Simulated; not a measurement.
# PbO2 (P4_2/mnm): relaxation for a chemical potential

Wanted: PbO2 (P4_2/mnm) at rest, in the settings of the defect cells.

Main program and level: unnamed code; plane-wave PAW DFT, PBEsol; relaxation of a reference phase for chemical potentials; PAW set soft_1.

## (1) The starting structure

Symmetry: P4_2/mnm, No. 136, tetragonal system. Conventional cell: a = 4.995 Å, b = 4.995 Å, c = 3.409 Å, α = 90.00°, β = 90.00°, γ = 90.00°. Pb has 6 O at 2.17 to 2.18 Å nearest. Nearest to O lie 3 Pb at 2.17 to 2.18 Å. Farther neighbours and most contacts between anions are not listed.

## (2) Reference phase

Cell and atoms are relaxed together, until forces and stress fall under their thresholds.

File pbesol/input.yaml:

```yaml
crystal:
  lattice:
    - [4.9949599, 0.0, 0.0]
    - [0.0, 4.9949599, 0.0]
    - [0.0, 0.0, 3.409001]
  atoms:
    - { symbol: Pb, position: [0.0, 0.0, 0.0] }
    - { symbol: Pb, position: [0.5, 0.5, 0.5] }
    - { symbol: O, position: [0.30742896, 0.30742896, 0.0] }
    - { symbol: O, position: [0.19257104, 0.80742896, 0.5] }
    - { symbol: O, position: [0.80742896, 0.19257104, 0.5] }
    - { symbol: O, position: [0.69257104, 0.69257104, 0.0] }
basis:
  ecutwfc: 420
  xc_grid: 2
hamiltonian:
  xc: pbesol
  pseudopotentials: { kind: paw, paw: { folder: soft_1 }, xc_functional: pbe }
kpoints:
  mp_grid: { grid: [8, 8, 11] }
scf:
  occupations: { method: fermi_dirac, width: 0.05 }
  max_iter: 150
output:
  forces: true
  stress: true
relax:
  f_tol: 0.01
  max_steps: 60
  cell: {}
checkpoint:
  write: "../pbesol.run"
  compress: false
  write_wavefunctions: false
  write_every: 100000
```

The run is started by

```
dft run input.yaml --threads 4 --pin off --max-ram 6594MiB --backend cpu --events-out ev --progress --plain --runs-dir out
```

Numbers of over 12 decimals in the logs are rounded to 6 here.

The program printed:

```text
[... repeated set-up lines and file paths are left out, and long positions are rounded to six places ...]
Engine: dft, aarch64-unknown-linux-gnu
Pseudopotentials: kind: paw
Pseudopotential: Pb, paw, valence charge 14, recommended cutoff 420 eV (normal), soft_1/Pb.paw
Pseudopotential: O, paw, valence charge 6, recommended cutoff 420 eV (normal), soft_1/O.paw
Functional definition: PBEsol
  exchange = pbesol_x
  correlation = pbesol_c
Crystal: 6 atoms, lattice volume = 85.053 Å³
Basis set: ecut = 420 eV, 1663 PW (Γ), exchange–correlation on 72×72×48 points (8 copies of the dense FFT grid, shifted against one another)
Bands: 32, of which v1, the nominal top of the filled ones, is band 26 counted from 1 (25 counted from 0)
Symmetry: 16 space group operations
Space group: P42/mnm (ITA 136), of the structure as read, at distance tolerance 4.4e-5 Å
k-points: 90 of 704
Non-local potential: Pb, projectors of the file, l = 0: 2, l = 1: 2, l = 2: 2, l = 3: 1
Non-local potential: O, projectors of the file, l = 0: 2, l = 1: 2, l = 2: 1
PAW form: soft (Blöchl's): semilocal exchange-correlation on the pseudo side does not see the compensation charge
PAW frozen core: Pb, regenerated for the run's functional, and the local potential with it (the file was generated under x = pbe(κ = 0.804, μ = 0.219515), c = pbe(β = 0.066725))
PAW frozen core: O, regenerated for the run's functional, and the local potential with it (the file was generated under x = pbe(κ = 0.804, μ = 0.219515), c = pbe(β = 0.066725))
PAW one-centre angular grid: Pb, 590 points (default); XC on 64 Gauss nodes
PAW one-centre angular grid: O, 110 points (default); XC on 64 Gauss nodes
Initial density: superposition of atomic densities (chi_scale 0.1, normalization cell, long waves kept (reshape's long-wave potential 0.00 eV rms))
Initial wavefunctions: pseudopotential atomic-orbital guess
Functional: x = pbesol(κ = 0.804, μ = 0.123457), c = pbesol(β = 0.046)
SCF iter   1: F=—  HF=-25753.524001 eV  |F-HF|=—  |Δ(HF+E_count)|=         —  Δρ=7.21e-2  dr2=3.42e0  ethr=3.10e-3  ⟨swp⟩=6.3  Hψ=12647  notcnv=0
preconditioner: auto → Kerker (q_TF=auto, 2.513 Å⁻¹)  [metal: Δε(μ)=0.079 eV  Ē_g=16.353 eV  σ=0.050 eV  W_gap=0.36  n_scr=18 (ndim 8)  ℏωp=29.0 eV  f_vac=0.000  D(μ)=0.21/eV (n_scr^D=0)]
SCF iter   2: F=—  HF=-25752.995791 eV  |F-HF|=—  |Δ(HF+E_count)|=   5.28e-1  Δρ=4.13e-2  dr2=1.14e0  ethr=3.10e-3  ⟨swp⟩=2.1  Hψ=3999  notcnv=0  defer=146
SCF iter   3: F=—  HF=-25752.699770 eV  |F-HF|=—  |Δ(HF+E_count)|=   2.96e-1  Δρ=5.74e-3  dr2=2.21e-2  ethr=2.20e-3  ⟨swp⟩=2.5  Hψ=4153  notcnv=0  defer=146
SCF iter   4: F=—  HF=-25752.711748 eV  |F-HF|=—  |Δ(HF+E_count)|=   1.20e-2  Δρ=1.64e-3  dr2=2.41e-3  ethr=4.26e-5  ⟨swp⟩=2.9  Hψ=6266  notcnv=0  defer=146
SCF iter   5: F=—  HF=-25752.713234 eV  |F-HF|=—  |Δ(HF+E_count)|=   1.49e-3  Δρ=5.36e-4  dr2=2.59e-4  ethr=4.63e-6  ⟨swp⟩=3.0  Hψ=5105  notcnv=0  defer=146
SCF iter   6: F=—  HF=-25752.713261 eV  |F-HF|=—  |Δ(HF+E_count)|=   2.71e-5  Δρ=1.98e-4  dr2=5.25e-5  ethr=4.98e-7  ⟨swp⟩=2.9  Hψ=5246  notcnv=0  defer=146
SCF iter   7: F=—  HF=-25752.713193 eV  |F-HF|=—  |Δ(HF+E_count)|=   6.76e-5  Δρ=6.86e-5  dr2=8.53e-6  ethr=1.01e-7  ⟨swp⟩=2.1  Hψ=3797  notcnv=0  defer=146
SCF iter   8: F=—  HF=-25752.713194 eV  |F-HF|=—  |Δ(HF+E_count)|=   6.79e-7  Δρ=2.14e-5  dr2=5.82e-7  ethr=1.64e-8  ⟨swp⟩=3.0  Hψ=5584  notcnv=0  defer=146
SCF iter   9: F=-25752.713194 eV  HF=-25752.713194 eV  |F-HF|=2.39e-8  |Δ(HF+E_count)|=   2.00e-7  Δρ=6.29e-6  dr2=4.01e-8  ethr=1.92e-10  ⟨swp⟩=5.6  Hψ=11413  notcnv=0
SCF 1 converged in 9 iterations: F = -25752.713194 eV  dr2 = 4.01e-8
  greatest PAW one-centre occupation: 0.988 electrons in one spin orbital (limit 2), on the Pb atom at site 0 (counted from 0), in its partial waves of l = 2
relax step   1: F+E_penalty+E_count = -25752.71319396 eV  Δ(F+E_penalty+E_count) = +0.000e0 eV  max|allowed force component| = 1.064e-2 eV/Å  Δτ_max = 0.0000 Å  P = +0.305 GPa  Ω = 85.053 Å³  (9 SCF iters, dr2 threshold 1.00e-7 eV, accepted)
[... the SCF cycles and remarks between the steps are left out from here to the last step ...]
relax step   2: F+E_penalty+E_count = -25752.71292284 eV  Δ(F+E_penalty+E_count) = +2.711e-4 eV  max|allowed force component| = 6.380e-3 eV/Å  Δτ_max = 0.0021 Å  P = -0.035 GPa  Ω = 85.245 Å³  energy of the carried Pulay correction = -4.623e-4 eV  (4 SCF iters, dr2 threshold 3.96e-7 eV, accepted)
relax step   3: F+E_penalty+E_count = -25752.71299053 eV  Δ(F+E_penalty+E_count) = -6.769e-5 eV  max|allowed force component| = 1.629e-3 eV/Å  Δτ_max = 0.0009 Å  P = -0.002 GPa  Ω = 85.233 Å³  energy of the carried Pulay correction = -4.328e-4 eV  (5 SCF iters, dr2 threshold 3.43e-8 eV, accepted)
Initial wavefunctions: pseudopotential atomic-orbital guess (no wavefunctions were taken with the density)
iter 1 solved again at ethr=5.23e-8 eV; its pass at ethr=3.10e-3 eV (dr2=2.72e-5 eV) is discarded
SCF iter   1: F=—  HF=-25752.713480 eV  |F-HF|=—  |Δ(HF+E_count)|=         —  Δρ=2.34e-5  dr2=3.55e-8  ethr=5.23e-8  ⟨swp⟩=4.4  Hψ=22866  notcnv=0
SCF iter   2: F=—  HF=-25752.713407 eV  |F-HF|=—  |Δ(HF+E_count)|=   7.26e-5  Δρ=1.18e-5  dr2=9.37e-9  ethr=6.83e-11  ⟨swp⟩=3.1  Hψ=6221  notcnv=0
SCF iter   3: F=—  HF=-25752.713408 eV  |F-HF|=—  |Δ(HF+E_count)|=   5.83e-7  Δρ=2.89e-6  dr2=1.03e-9  ethr=1.80e-11  ⟨swp⟩=2.2  Hψ=3905  notcnv=0
SCF iter   4: F=—  HF=-25752.713408 eV  |F-HF|=—  |Δ(HF+E_count)|=   2.91e-8  Δρ=4.00e-7  dr2=2.12e-10  ethr=1.98e-12  ⟨swp⟩=2.9  Hψ=5436  notcnv=0
SCF iter   5: F=-25752.713408 eV  HF=-25752.713408 eV  |F-HF|=4.00e-11  |Δ(HF+E_count)|=  3.02e-10  Δρ=1.50e-7  dr2=1.11e-11  ethr=1.00e-12  ⟨swp⟩=5.4  Hψ=11268  notcnv=0
SCF 4 converged in 5 iterations: F = -25752.713408 eV  dr2 = 1.11e-11
relax step   4: F+E_penalty+E_count = -25752.71340787 eV  Δ(F+E_penalty+E_count) = -4.173e-4 eV  max|allowed force component| = 1.645e-3 eV/Å  Δτ_max = 0.0000 Å  P = +0.007 GPa  Ω = 85.233 Å³  stress off target by 3.46e-2 GPa  SCF on the basis re-selected at this cell (its energy is not comparable with the rows above)  (5 SCF iters)
basis re-selected at this cell: Δ(F+E_penalty+E_count) = -4.173e-4 eV, ΔP = +0.009 GPa vs the last step (what re-selecting the basis moved, of the pressure what is left beyond the Pulay correction that the steps carried, after the strain that the cell walked [...]
SCF converged after 5 iterations
Free energy (F): -25752.713408 eV
Harris-Foulkes:  -25752.713408 eV  (|F-HF|=4.00e-11)
Internal energy: -25752.709299 eV  (E = F + TS)
E sigma→0 (E₀):  -25752.711353 eV
Entropy (-TS):   -0.004109 eV (-0.685 meV/atom)
Fermi energy:    7.889552 eV
--- Per-component energies (eV) ---
  E_band       = -88.500249
  E_kinetic    = 1258.908535
  E_local      = -3357.483757  (includes V_loc(G=0)·N_el)
  E_nonlocal   = 841.067731
  E_hartree    = 1273.272362
  E_xc         = -678.001413
  E_vxc        = -623.902175  (∫ρ·V_xc dr)
  E_paw        = -21139.486949  (= ΣΔE_a)
  E_vpaw       = -753.638384  (= ΣTr[D̂ρ^β])
  E_aug_tail   = 0.002967  (compensation charges beyond the density's cutoff)
  E_ewald      = -3951.254266
  E_core_change = 0.265492  (= ΣΔE_core)
  E_smearing   = -0.004109  (= −TS)
  E_closure    = -0.000000  (closes the sum)
  Σ components = -25752.713408   (vs F -25752.713408, Δ=0.00e0)
--- Forces (eV/Å), atoms counted from 1 ---
  atom   1  Pb     0.00000000     0.00000000     0.00000000
  atom   2  Pb    -0.00000000    -0.00000000     0.00000000
  atom   3  O      0.00164468     0.00164468    -0.00000000
  atom   4  O     -0.00164468     0.00164468    -0.00000000
  atom   5  O      0.00164468    -0.00164468     0.00000000
  atom   6  O     -0.00164468    -0.00164468     0.00000000
  max |Σ_I F_I| component: 1.73e-18 eV/Å
--- Stress (GPa, compression-positive) ---
        0.028258       0.000000       0.000000
        0.000000       0.028258       0.000000
        0.000000       0.000000      -0.034623
  P = ⅓ Tr σ = 0.0073 GPa (0.073 kbar)
--- Relaxed structure (3 steps of the walk, 3 accepted, 1 SCFs on fresh bases) ---
  F+E_penalty+E_count = -25752.71340787 eV   max|allowed force component| = 1.645e-3 eV/Å   (the final SCF, on the basis selected at the relaxed cell)
  cell:  # Å, volume = 85.2325 Å³
    - [4.997044, 0, 0.0]
    - [0, 4.997044, 0.0]
    - [0.0, 0.0, 3.413334]
  atoms:
    - { symbol: Pb, position: [0, 0, 0.0] }
    - { symbol: Pb, position: [0.500000, 0.500000, 0.5] }
    - { symbol: O, position: [0.307606, 0.307606, 0.0] }
    - { symbol: O, position: [0.192394, 0.807606, 0.5] }
    - { symbol: O, position: [0.807606, 0.192394, 0.5] }
    - { symbol: O, position: [0.692394, 0.692394, 0.0] }
```

Wall time 11 s (4 threads of Arm Neoverse V2, shared host); peak memory 0.51 GiB; 41 s of CPU time.

Step by step:

```tsv
step	energy less that of the first step (eV)	largest force component (eV/Å)	pressure (GPa)	volume (Å³)
1	0.0000	0.0106	0.31	85.05
2	0.0003	0.0064	-0.03	85.24
3	0.0002	0.0016	0.00	85.23
4*	-0.0002	0.0016	0.01	85.23
```

Relaxation steps marked * repeat the geometry before them on a plane-wave basis chosen anew for their cell, so energy and pressure can jump there.

Forces are held to the 16 operations that the run works with; a distortion that breaks them can't arise in this run.

```tsv
conventional cell, symmetrised	before	after	change
a (Å)	4.995	4.997	+0.0 %
b (Å)	4.995	4.997	+0.0 %
c (Å)	3.409	3.413	+0.1 %
volume (Å³/atom)	14.18	14.21	+0.2 %
```

Final coordinates:

```xyz
6
Lattice="4.9970 0.0000 0.0000 0.0000 4.9970 0.0000 0.0000 0.0000 3.4133" Properties=species:S:1:pos:R:3 pbc="T T T"
Pb    0.0000    0.0000    0.0000
Pb    2.4985    2.4985    1.7067
O     1.5371    1.5371    0.0000
O     0.9614    4.0356    1.7067
O     4.0356    0.9614    1.7067
O     3.4599    3.4599    0.0000
```

Numbers from this step:

- energy per atom on the program's zero: -4292.1186 eV

## (3) Results

* formation energy from Pb (fcc) and O (O2 molecule): -0.870 eV/atom
* volume per atom, start and end: 14.18 and 14.21 Å³
* cell vectors at the end, lengths: 4.997, 4.997, 3.413 Å

**Reading.** The cell grew by 0.2 % in volume. The energy per atom is on the program's own zero and has a meaning only in differences between runs alike.

[Logs are printed without paths, hosts, clocks, repeated set-up lines and the standing remarks that a program may print on its own settings, such as how far it seeks lower states.]

[Elemental Th, Pa, Ac and Ra were run at their measured lattice, without relaxation.]

[Hosts, paths, dates, database ids (printed as entryN), source tags and the programs' standing remarks are cut or masked in the printed files.]
